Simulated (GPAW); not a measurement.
# Cs2AgSbBr6 (Fm-3m): dielectric function

Wanted: the dielectric function of Cs2AgSbBr6 (Fm-3m), with cost.

Calculated with GPAW 26.7.0; LDA and many-body steps on it, plane waves.

## 1. The structure

Symmetry: Fm-3m, No. 225, cubic system. Conventional cell: a = 11.379 Å, b = 11.379 Å, c = 11.379 Å, α = 90.00°, β = 90.00°, γ = 90.00°. Nearest to Cs lie 12 Br at 4.02 Å. Ag has 6 Br at 2.86 Å nearest. Nearest to Sb lie 6 Br at 2.83 Å. Nearest to Br lie 1 Sb at 2.83 Å and 1 Ag at 2.86 Å and 4 Cs at 4.02 Å. Farther neighbours and most contacts between anions are not listed.

As a file:

```xyz
10
Lattice="0.0000 5.6893 5.6893 5.6893 0.0000 5.6893 5.6893 5.6893 0.0000" Properties=species:S:1:pos:R:3 pbc="T T T"
Cs    8.5339    8.5339    8.5339
Cs    2.8446    2.8446    2.8446
Ag    5.6893    5.6893    5.6893
Sb    0.0000    0.0000    0.0000
Br    2.8269    5.6893    5.6893
Br    5.6893    5.6893    2.8269
Br    8.5516    5.6893    5.6893
Br    5.6893    2.8269    5.6893
Br    5.6893    8.5516    5.6893
Br    5.6893    5.6893    8.5516
```

The cell and positions are those that the Materials Project relaxed with its own functionals (PBE, PBE+U or r2SCAN), kept fixed. Spin-orbit coupling is left out unless a step names it.

## 2. Empty states on the mesh, 4×4×4 mesh, 489 bands

This step: GPAW 26.7.0; DFT, LDA, plane waves, PAW.

The sums over transitions need many empty states on a uniform mesh; this step solves for them.

Input file run.py:

```python
import json
import numpy as np
from gpaw.mpi import world
from gpaw import GPAW

calc = GPAW('gs.gpw').fixed_density(kpts={'size': (4, 4, 4), 'gamma': True},
    nbands=570,
    convergence={'bands': 489},
    txt='nscf.txt')
calc.write('full.gpw', mode='all')
res = {}
kpts = calc.get_ibz_k_points()
res['kpts'] = kpts
res['eigenvalues'] = [calc.get_eigenvalues(kpt=k) for k in range(len(kpts))]
res['n_electrons'] = calc.get_number_of_electrons()

if world.rank == 0:
    with open('result.json', 'w') as f:
        json.dump(res, f, default=lambda x: x.tolist())
```

Started as:

```
$ mpirun -n 4 gpaw python run.py
```

Numbers of over 12 decimals in the logs are rounded to 6 here.

Output:

```text
Diagonalizing LCAO Hamiltonian
Converting LCAO to pw mode
convergence criteria:
- Maximum integral of absolute [eigenst]ate change: 4e-08 eV^2 / valence electron
maximum number of iterations: 100

SCF iterations
|iter     |     time |      energy | eigst |  dens |
|iter:   1|  |             | +4.19 |       |
|iter:   2|  |             | +3.03 |       |
|iter:   3|  |             | +1.93 |       |
[...]
|iter:  16|  |             | -6.73 |       |
|iter:  17|  |             | -7.20 |       |
|iter:  18|  |             | -7.40c|       |
SCF steps: 18
  __  _  _
 | _ |_)|_||  |
 |__||  | ||/\| - 26.7.0

Input parameters:
  mode=PW(ecut=450.000000),
  convergence={'bands': 489},
  gpts=array([40, 40, 40]),
  kpts=MonkhorstPack(size=(4, 4, 4), gamma=True),
  maxiter=100,
  nbands=570,
  occupations=Occupations(name='fermi-dirac', width=0.001, fixmagmom=False),
  parallel={},
  xc=XC(name='LDA')
# Writing to full.gpw (mode='all')
  [... matrices ...]

timing:  # [seconds]
  Total: 0.209  # ━━━━━━━━━━━━━━━━━━━━━━━━━━━━━━━━━━━━━━━━━━━━━━━━━━━━━━━━━━━
```

It took 12 min on 4 MPI ranks of Arm Neoverse V1, shared host; peak memory 2.7 GiB; 49 min of CPU time.

This step gave:

```yaml
gap: 0.7528 eV
k_of_the_valence_top: 0.5, 0.5, 0
k_of_the_conduction_bottom: 0.5, 0.5, 0.5
least_direct_gap: 1.919 eV
k_points_computed: 8
lowest_point_of_the_top_converged_band_above_the_valence_top: 60.5994 eV
```

On this mesh the gap is 0.753 eV.

## 3. RPA response

The response function is computed on a frequency grid, with local fields up to the given cutoff.

This step: linear response, RPA, on LDA, plane waves, PAW.

Input file run.py:

```python
import json
import numpy as np
from gpaw.mpi import world
from gpaw.response.df import DielectricFunction

df = DielectricFunction('full.gpw',
    ecut=50,
    nbands=489,
    eta=0.2,
    frequencies={'type': 'nonlinear', 'domega0': 0.05, 'omega2': 10.0},
    intraband=False,
    txt='df.txt')
res = {'optical': {}, 'eels': []}
for d in 'x':
    y0, y = df.get_dielectric_function(direction=d, xc='RPA', filename=None)
    res['optical'][d] = [y0.real, y0.imag, y.real, y.imag]
res['w'] = df.get_frequencies()
for q_c in [[0.25, 0, 0], [0.5, 0, 0], [0.75, 0, 0], [1.25, 0, 0]]:
    res['eels'].append(df.get_eels_spectrum(q_c=q_c, xc='RPA', filename=None))

if world.rank == 0:
    with open('result.json', 'w') as f:
        json.dump(res, f, default=lambda x: x.tolist())
```

Started as:

```
$ mpirun -n 4 gpaw python run.py
```

Output:

```text
Using integrator: PointIntegrator
NonLinearFrequencyDescriptor(from 0.000 to 116.569 eV, 401 points)
Nonperiodic BCs:  [False False False]
Using integrator: PointIntegrator
NonLinearFrequencyDescriptor(from 0.000 to 116.569 eV, 401 points)
Nonperiodic BCs:  [False False False]

Calculating chi0 body with:
    Ground state adapter containing:
    Number of spins: 1
    Number of kpoints: 64
    Number of irreducible kpoints: 8
    Number of completely occupied states: 46
    Number of partially occupied states: 46
    Occupied states memory: 44.921875 M / cpu

    Linear response parametrization:
    q_c: [0.0, 0.0, 0.0]
    Number of frequency points: 401
    Planewave cutoff: 50.0
    Number of bands: 489
    Number of planewaves: 307
    Broadening (eta): 0.2
    comm.size: 4
    kncomm.size: 4
    blockcomm.size: 1

    Memory estimate of potentially large arrays:
        chi0_wGG: 576.688370 M / cpu
Integrating chi0 body.

Symmetries of q_c:
    Direct symmetries (Uq -> q): 48
    Indirect symmetries (TUq -> q): 0
In total 48 allowed symmetries.

  [... matrices ...]
8 groups of equivalent kpoints. 87.5% reduction.

Integral kind: spectral function

Calculating chi0 optical extensions with:
    Ground state adapter containing:
    Number of spins: 1
    Number of kpoints: 64
    Number of irreducible kpoints: 8
    Number of completely occupied states: 46
    Number of partially occupied states: 46
    Occupied states memory: 44.921875 M / cpu

    Linear response parametrization:
    Number of frequency points: 401
    Planewave cutoff: 50.0
    Number of bands: 489
    Number of planewaves: 307
    Broadening (eta): 0.2
Integrating chi0 head and wings.

Symmetries of q_c:
    Direct symmetries (Uq -> q): 48
    Indirect symmetries (TUq -> q): 0
In total 48 allowed symmetries.

  [... matrices ...]
8 groups of equivalent kpoints. 87.5% reduction.

Integral kind: spectral function wings

Calculating chi0 body with:
    Ground state adapter containing:
    Number of spins: 1
    Number of kpoints: 64
    Number of irreducible kpoints: 8
    Number of completely occupied states: 46
    Number of partially occupied states: 46
    Occupied states memory: 44.921875 M / cpu

    Linear response parametrization:
    q_c: [0.25, 0.0, 0.0]
    Number of frequency points: 401
    Planewave cutoff: 50.0
    Number of bands: 489
    Number of planewaves: 299
    Broadening (eta): 0.2
    comm.size: 4
    kncomm.size: 4
    blockcomm.size: 1

    Memory estimate of potentially large arrays:
        chi0_wGG: 547.024551 M / cpu
Integrating chi0 body.

Symmetries of q_c:
    Direct symmetries (Uq -> q): 6
    Indirect symmetries (TUq -> q): 0
In total 6 allowed symmetries.

  [... matrices ...]
20 groups of equivalent kpoints. 68.75% reduction.

Integral kind: spectral function

[... 3 further calls ...]
```

Wall time 9.1 min (4 MPI ranks); peak memory 8.7 GiB.

This step gave:

| Quantity | Value |
| --- | --- |
| ε at zero frequency | 5.558 |
| the same without local fields | 6.495 |

The static value is 5.56.

RPA, broadening 0.2 eV. Table of ε₂ by photon energy; read off at these points:

| photon energy (eV) | xx, no local fields | xx, local fields |
| --- | --- | --- |
| 0.0 | 0 | 0 |
| 1.0 | 0.349 | 0.271 |
| 2.0 | 4.97 | 4.00 |
| 2.6 | 7.34 | 6.07 |
| 3.0 | 6.62 | 5.48 |
| 4.0 | 3.30 | 3.00 |
| 5.0 | 1.49 | 1.69 |
| 6.0 | 2.16 | 1.68 |
| 7.0 | 3.92 | 2.80 |
| 7.2 | 3.79 | 2.82 |
| 8.0 | 2.75 | 2.23 |
| 9.0 | 2.80 | 1.94 |
| 10.0 | 2.82 | 2.02 |
| 11.0 | 1.97 | 1.59 |
| 12.0 | 1.95 | 1.37 |
| 13.0 | 2.58 | 1.29 |
| 13.4 | 2.58 | 1.26 |
| 14.0 | 2.09 | 1.27 |
| 15.0 | 1.34 | 1.21 |
| 16.0 | 0.972 | 1.03 |
| 17.0 | 0.780 | 0.874 |
| 18.0 | 0.552 | 0.693 |
| 19.0 | 0.443 | 0.487 |
| 20.0 | 0.486 | 0.506 |
| 21.0 | 0.399 | 0.466 |
| 22.0 | 0.346 | 0.453 |
| 23.0 | 0.245 | 0.435 |
| 24.0 | 0.224 | 0.357 |
| 25.0 | 0.196 | 0.349 |
| 26.0 | 0.163 | 0.305 |
| 27.0 | 0.147 | 0.270 |
| 28.0 | 0.121 | 0.273 |
| 29.0 | 0.105 | 0.234 |
| 30.0 | 0.108 | 0.218 |
| 31.0 | 0.111 | 0.204 |
| 32.0 | 0.129 | 0.200 |
| 33.0 | 0.0735 | 0.181 |
| 34.0 | 0.0625 | 0.137 |
| 35.0 | 0.0589 | 0.131 |
| 36.0 | 0.0475 | 0.104 |
| 37.0 | 0.0421 | 0.0902 |
| 38.0 | 0.0424 | 0.0906 |
| 39.0 | 0.0365 | 0.0707 |

The loss function, xx has structure finer than the step of the table below, so its rows give means over 1 eV, whole bins alone (the curve runs from 0 to 39.8 eV). Peaks (eV: height): 5.0: 0.417, 18.8: 1.24.

Optical limit, local fields. The loss function, xx by energy loss; means over each step:

| energy loss (eV) | loss function, xx |
| --- | --- |
| 1 | 0.00833 |
| 2 | 0.0542 |
| 3 | 0.142 |
| 4 | 0.277 |
| 5 | 0.327 |
| 6 | 0.181 |
| 7 | 0.246 |
| 8 | 0.360 |
| 9 | 0.398 |
| 10 | 0.425 |
| 11 | 0.565 |
| 12 | 0.581 |
| 13 | 0.596 |
| 14 | 0.631 |
| 15 | 0.727 |
| 16 | 0.832 |
| 17 | 0.959 |
| 18 | 1.13 |
| 19 | 1.12 |
| 20 | 0.879 |
| 21 | 0.872 |
| 22 | 0.806 |
| 23 | 0.836 |
| 24 | 0.723 |
| 25 | 0.676 |
| 26 | 0.647 |
| 27 | 0.554 |
| 28 | 0.552 |
| 29 | 0.491 |
| 30 | 0.424 |
| 31 | 0.392 |
| 32 | 0.374 |
| 33 | 0.371 |
| 34 | 0.280 |
| 35 | 0.242 |
| 36 | 0.197 |
| 37 | 0.164 |
| 38 | 0.153 |
| 39 | 0.121 |

RPA, local fields; q along the first reciprocal vector. The -Im 1/eps(q) by energy loss; read off at these points:

| energy loss (eV) | q = 0.239 1/A | q = 0.478 1/A | q = 0.717 1/A | q = 1.196 1/A |
| --- | --- | --- | --- | --- |
| 0.0 | 0 | 0 | 0 | 0 |
| 1.0 | 0.00532 | 0.00295 | 0.00182 | 0.00116 |
| 2.0 | 0.0296 | 0.00913 | 0.00487 | 0.00342 |
| 3.0 | 0.0893 | 0.0428 | 0.0193 | 0.0155 |
| 4.0 | 0.222 | 0.0860 | 0.0480 | 0.0291 |
| 4.6 | 0.315 | 0.111 | 0.0489 | 0.0273 |
| 5.0 | 0.304 | 0.159 | 0.0628 | 0.0337 |
| 6.0 | 0.225 | 0.240 | 0.199 | 0.0702 |
| 7.0 | 0.232 | 0.224 | 0.198 | 0.0995 |
| 8.0 | 0.343 | 0.289 | 0.249 | 0.140 |
| 9.0 | 0.408 | 0.376 | 0.301 | 0.169 |
| 10.0 | 0.397 | 0.368 | 0.321 | 0.178 |
| 11.0 | 0.555 | 0.503 | 0.418 | 0.274 |
| 12.0 | 0.558 | 0.535 | 0.458 | 0.258 |
| 13.0 | 0.568 | 0.519 | 0.460 | 0.281 |
| 14.0 | 0.610 | 0.563 | 0.461 | 0.278 |
| 15.0 | 0.698 | 0.649 | 0.572 | 0.315 |
| 16.0 | 0.730 | 0.663 | 0.557 | 0.364 |
| 17.0 | 0.880 | 0.768 | 0.633 | 0.373 |
| 18.0 | 1.11 | 1.00 | 0.791 | 0.426 |
| 18.6 | 1.21 | 1.03 | 0.834 | 0.445 |
| 19.0 | 1.08 | 0.964 | 0.779 | 0.448 |
| 20.0 | 0.877 | 0.899 | 0.833 | 0.568 |
| 21.0 | 0.850 | 0.845 | 0.844 | 0.613 |
| 22.0 | 0.797 | 0.824 | 0.805 | 0.624 |
| 23.0 | 0.896 | 0.925 | 0.934 | 0.796 |
| 23.2 | 0.867 | 0.908 | 0.940 | 0.809 |
| 24.0 | 0.738 | 0.783 | 0.849 | 0.757 |
| 25.0 | 0.682 | 0.755 | 0.810 | 0.781 |
| 25.4 | 0.717 | 0.821 | 0.872 | 0.828 |
| 26.0 | 0.674 | 0.715 | 0.781 | 0.773 |
| 27.0 | 0.568 | 0.624 | 0.710 | 0.798 |
| 28.0 | 0.553 | 0.593 | 0.619 | 0.713 |
| 29.0 | 0.489 | 0.479 | 0.498 | 0.625 |
| 30.0 | 0.414 | 0.403 | 0.422 | 0.535 |
| 31.0 | 0.384 | 0.374 | 0.367 | 0.457 |
| 32.0 | 0.359 | 0.336 | 0.351 | 0.445 |
| 33.0 | 0.354 | 0.350 | 0.342 | 0.405 |
| 34.0 | 0.267 | 0.253 | 0.260 | 0.310 |
| 35.0 | 0.238 | 0.231 | 0.242 | 0.307 |
| 36.0 | 0.195 | 0.192 | 0.194 | 0.245 |
| 37.0 | 0.165 | 0.171 | 0.186 | 0.224 |
| 38.0 | 0.156 | 0.162 | 0.169 | 0.206 |
| 39.0 | 0.125 | 0.130 | 0.143 | 0.176 |

## 4. ALDA response

This step: linear response, ALDA, on LDA, plane waves, PAW.

run.py: that of step 3 with these lines changed.

```diff
@@ -14,7 +14,7 @@
 for d in 'x':
-    y0, y = df.get_dielectric_function(direction=d, xc='RPA', filename=None)
+    y0, y = df.get_dielectric_function(direction=d, xc='ALDA', filename=None)
     res['optical'][d] = [y0.real, y0.imag, y.real, y.imag]
 res['w'] = df.get_frequencies()
-for q_c in [[0.25, 0, 0], [0.5, 0, 0], [0.75, 0, 0], [1.25, 0, 0]]:
-    res['eels'].append(df.get_eels_spectrum(q_c=q_c, xc='RPA', filename=None))
+for q_c in [[0.75, 0, 0]]:
+    res['eels'].append(df.get_eels_spectrum(q_c=q_c, xc='ALDA', filename=None))
```

Started as:

```
$ mpirun -n 4 gpaw python run.py
```

Output:

```text
Using integrator: PointIntegrator
NonLinearFrequencyDescriptor(from 0.000 to 116.569 eV, 401 points)
Nonperiodic BCs:  [False False False]
Using integrator: PointIntegrator
NonLinearFrequencyDescriptor(from 0.000 to 116.569 eV, 401 points)
Nonperiodic BCs:  [False False False]

Calculating chi0 body with:
    Ground state adapter containing:
    Number of spins: 1
    Number of kpoints: 64
    Number of irreducible kpoints: 8
    Number of completely occupied states: 46
    Number of partially occupied states: 46
    Occupied states memory: 44.921875 M / cpu

    Linear response parametrization:
    q_c: [0.0, 0.0, 0.0]
    Number of frequency points: 401
    Planewave cutoff: 50.0
    Number of bands: 489
    Number of planewaves: 307
    Broadening (eta): 0.2
    comm.size: 4
    kncomm.size: 4
    blockcomm.size: 1

    Memory estimate of potentially large arrays:
        chi0_wGG: 576.688370 M / cpu
Integrating chi0 body.

Symmetries of q_c:
    Direct symmetries (Uq -> q): 48
    Indirect symmetries (TUq -> q): 0
In total 48 allowed symmetries.

  [... matrices ...]
8 groups of equivalent kpoints. 87.5% reduction.

Integral kind: spectral function

Calculating chi0 optical extensions with:
    Ground state adapter containing:
    Number of spins: 1
    Number of kpoints: 64
    Number of irreducible kpoints: 8
    Number of completely occupied states: 46
    Number of partially occupied states: 46
    Occupied states memory: 44.921875 M / cpu

    Linear response parametrization:
    Number of frequency points: 401
    Planewave cutoff: 50.0
    Number of bands: 489
    Number of planewaves: 307
    Broadening (eta): 0.2
Integrating chi0 head and wings.

Symmetries of q_c:
    Direct symmetries (Uq -> q): 48
    Indirect symmetries (TUq -> q): 0
[...]
RSHE of atom 1
      (l,m)   max weight  avg weight  included
[...]
In total: 1.000000 of the surface norm square is covered on average
      In total: 1.000000 of the surface norm square could be covered on average

    RSHE of atom 2
      (l,m)   max weight  avg weight  included
[...]
[... further lines of this kind ...]
      In total: 1.000000 of the surface norm square is covered on average
      In total: 1.000000 of the surface norm square could be covered on average

[...]
(4,-2)  0.00000000  0.00000000  yes
      (4,-1)  0.00000000  0.00000000  yes
[...]
[... further lines of this kind ...]
[...]
[... matrices ...]

Calculating chi0 body with:
    Ground state adapter containing:
    Number of spins: 1
    Number of kpoints: 64
    Number of irreducible kpoints: 8
    Number of completely occupied states: 46
    Number of partially occupied states: 46
    Occupied states memory: 44.921875 M / cpu

    Linear response parametrization:
    q_c: [0.75, 0.0, 0.0]
    Number of frequency points: 401
    Planewave cutoff: 50.0
    Number of bands: 489
    Number of planewaves: 299
    Broadening (eta): 0.2
    comm.size: 4
    kncomm.size: 4
    blockcomm.size: 1

    Memory estimate of potentially large arrays:
        chi0_wGG: 547.024551 M / cpu
Integrating chi0 body.

Symmetries of q_c:
    Direct symmetries (Uq -> q): 6
    Indirect symmetries (TUq -> q): 0
In total 6 allowed symmetries.

  [... matrices ...]
20 groups of equivalent kpoints. 68.75% reduction.

Integral kind: spectral function

Calculating ALDA kernel
Calculating f(G)
    Calculating PAW corrections

[...]
RSHE of atom 8
      (l,m)   max weight  avg weight  included
      In total: 1.000000 of the surface norm square is covered on average
      In total: 1.000000 of the surface norm square could be covered on average

    RSHE of atom 9
      (l,m)   max weight  avg weight  included
      In total: 1.000000 of the surface norm square is covered on average
      In total: 1.000000 of the surface norm square could be covered on average
```

It took 4.2 min on 4 MPI ranks; peak memory 8.8 GiB; 17 min of CPU time.

Numbers from this step:

```yaml
eps_at_zero_frequency: 5.757
the_same_without_local_fields: 6.495
```

The static value is 5.76.

## 5. RPA response, local-field cutoff (4×4×4 mesh, 489 bands, screening to 5 eV, broadening 0.2 eV)

This step: linear response, RPA, on LDA, plane waves, PAW.

run.py: that of step 4 with these lines changed.

```diff
@@ -6,3 +6,3 @@
 df = DielectricFunction('full.gpw',
-    ecut=50,
+    ecut=5,
     nbands=489,
@@ -14,3 +14,3 @@
 for d in 'x':
-    y0, y = df.get_dielectric_function(direction=d, xc='ALDA', filename=None)
+    y0, y = df.get_dielectric_function(direction=d, xc='RPA', filename=None)
     res['optical'][d] = [y0.real, y0.imag, y.real, y.imag]
@@ -18,3 +18,3 @@
 for q_c in [[0.75, 0, 0]]:
-    res['eels'].append(df.get_eels_spectrum(q_c=q_c, xc='ALDA', filename=None))
+    res['eels'].append(df.get_eels_spectrum(q_c=q_c, xc='RPA', filename=None))
```

Started as:

```
$ mpirun -n 4 gpaw python run.py
```

Output:

```text
Using integrator: PointIntegrator
NonLinearFrequencyDescriptor(from 0.000 to 116.569 eV, 401 points)
Nonperiodic BCs:  [False False False]
Using integrator: PointIntegrator
NonLinearFrequencyDescriptor(from 0.000 to 116.569 eV, 401 points)
Nonperiodic BCs:  [False False False]

Calculating chi0 body with:
    Ground state adapter containing:
    Number of spins: 1
    Number of kpoints: 64
    Number of irreducible kpoints: 8
    Number of completely occupied states: 46
    Number of partially occupied states: 46
    Occupied states memory: 44.921875 M / cpu

    Linear response parametrization:
    q_c: [0.0, 0.0, 0.0]
    Number of frequency points: 401
    Planewave cutoff: 5.0
    Number of bands: 489
    Number of planewaves: 15
    Broadening (eta): 0.2
    comm.size: 4
    kncomm.size: 4
    blockcomm.size: 1

    Memory estimate of potentially large arrays:
        chi0_wGG: 1.376724 M / cpu
Integrating chi0 body.

Symmetries of q_c:
    Direct symmetries (Uq -> q): 48
    Indirect symmetries (TUq -> q): 0
In total 48 allowed symmetries.

  [... matrices ...]
8 groups of equivalent kpoints. 87.5% reduction.

Integral kind: spectral function

Calculating chi0 optical extensions with:
    Ground state adapter containing:
    Number of spins: 1
    Number of kpoints: 64
    Number of irreducible kpoints: 8
    Number of completely occupied states: 46
    Number of partially occupied states: 46
    Occupied states memory: 44.921875 M / cpu

    Linear response parametrization:
    Number of frequency points: 401
    Planewave cutoff: 5.0
    Number of bands: 489
    Number of planewaves: 15
    Broadening (eta): 0.2
Integrating chi0 head and wings.

Symmetries of q_c:
    Direct symmetries (Uq -> q): 48
    Indirect symmetries (TUq -> q): 0
In total 48 allowed symmetries.

  [... matrices ...]
8 groups of equivalent kpoints. 87.5% reduction.

Integral kind: spectral function wings

Calculating chi0 body with:
    Ground state adapter containing:
    Number of spins: 1
    Number of kpoints: 64
    Number of irreducible kpoints: 8
    Number of completely occupied states: 46
    Number of partially occupied states: 46
    Occupied states memory: 44.921875 M / cpu

    Linear response parametrization:
    q_c: [0.75, 0.0, 0.0]
    Number of frequency points: 401
    Planewave cutoff: 5.0
    Number of bands: 489
    Number of planewaves: 11
    Broadening (eta): 0.2
    comm.size: 4
    kncomm.size: 4
    blockcomm.size: 1

    Memory estimate of potentially large arrays:
        chi0_wGG: 0.740372 M / cpu
Integrating chi0 body.

Symmetries of q_c:
    Direct symmetries (Uq -> q): 6
    Indirect symmetries (TUq -> q): 0
In total 6 allowed symmetries.

  [... matrices ...]
20 groups of equivalent kpoints. 68.75% reduction.

Integral kind: spectral function
```

Elapsed: 3 min, on 4 MPI ranks; peak memory 4.2 GiB; 12 min of CPU time.

Numbers from this step:

```
ε at zero frequency           : 6.073
the same without local fields : 6.495
```

The static value is 6.07.

The ε₂ has structure finer than the step of the table below, so its rows give means over 2 eV, whole bins alone (the curve runs from 0 to 39.8 eV). Peaks (eV: height): xx, no local fields 2.6: 7.34, 7.0: 3.92; xx, local fields 2.6: 6.34, 7.0: 3.61, 12.6: 2.92.

RPA, broadening 0.2 eV. The ε₂ by photon energy; means over each step:

| photon energy (eV) | xx, no local fields | xx, local fields |
| --- | --- | --- |
| 2 | 3.87 | 3.21 |
| 4 | 3.47 | 3.53 |
| 6 | 2.27 | 2.31 |
| 8 | 3.09 | 2.93 |
| 10 | 2.59 | 2.50 |
| 12 | 2.03 | 2.39 |
| 14 | 2.13 | 2.01 |
| 16 | 0.968 | 0.976 |
| 18 | 0.589 | 0.581 |
| 20 | 0.467 | 0.467 |
| 22 | 0.335 | 0.330 |
| 24 | 0.220 | 0.215 |
| 26 | 0.163 | 0.158 |
| 28 | 0.125 | 0.119 |
| 30 | 0.105 | 0.102 |
| 32 | 0.110 | 0.110 |
| 34 | 0.0634 | 0.0651 |
| 36 | 0.0485 | 0.0505 |
| 38 | 0.0412 | 0.0422 |

(Part 1 of 2 ends here.)

[Paths, hosts, dates, memory and timing lines, banners, echoed tables and standing remarks are left out of the program output.]

[Logs are printed without paths, hosts, clocks, repeated set-up lines and the standing remarks that a program may print on its own settings, such as how far it seeks lower states.]

[Runs of the session that timed out or met a known fault of the program may be left out.]

[Hosts, paths, dates, database ids (printed as entryN), source tags and the programs' standing remarks are cut or masked in the printed files.]
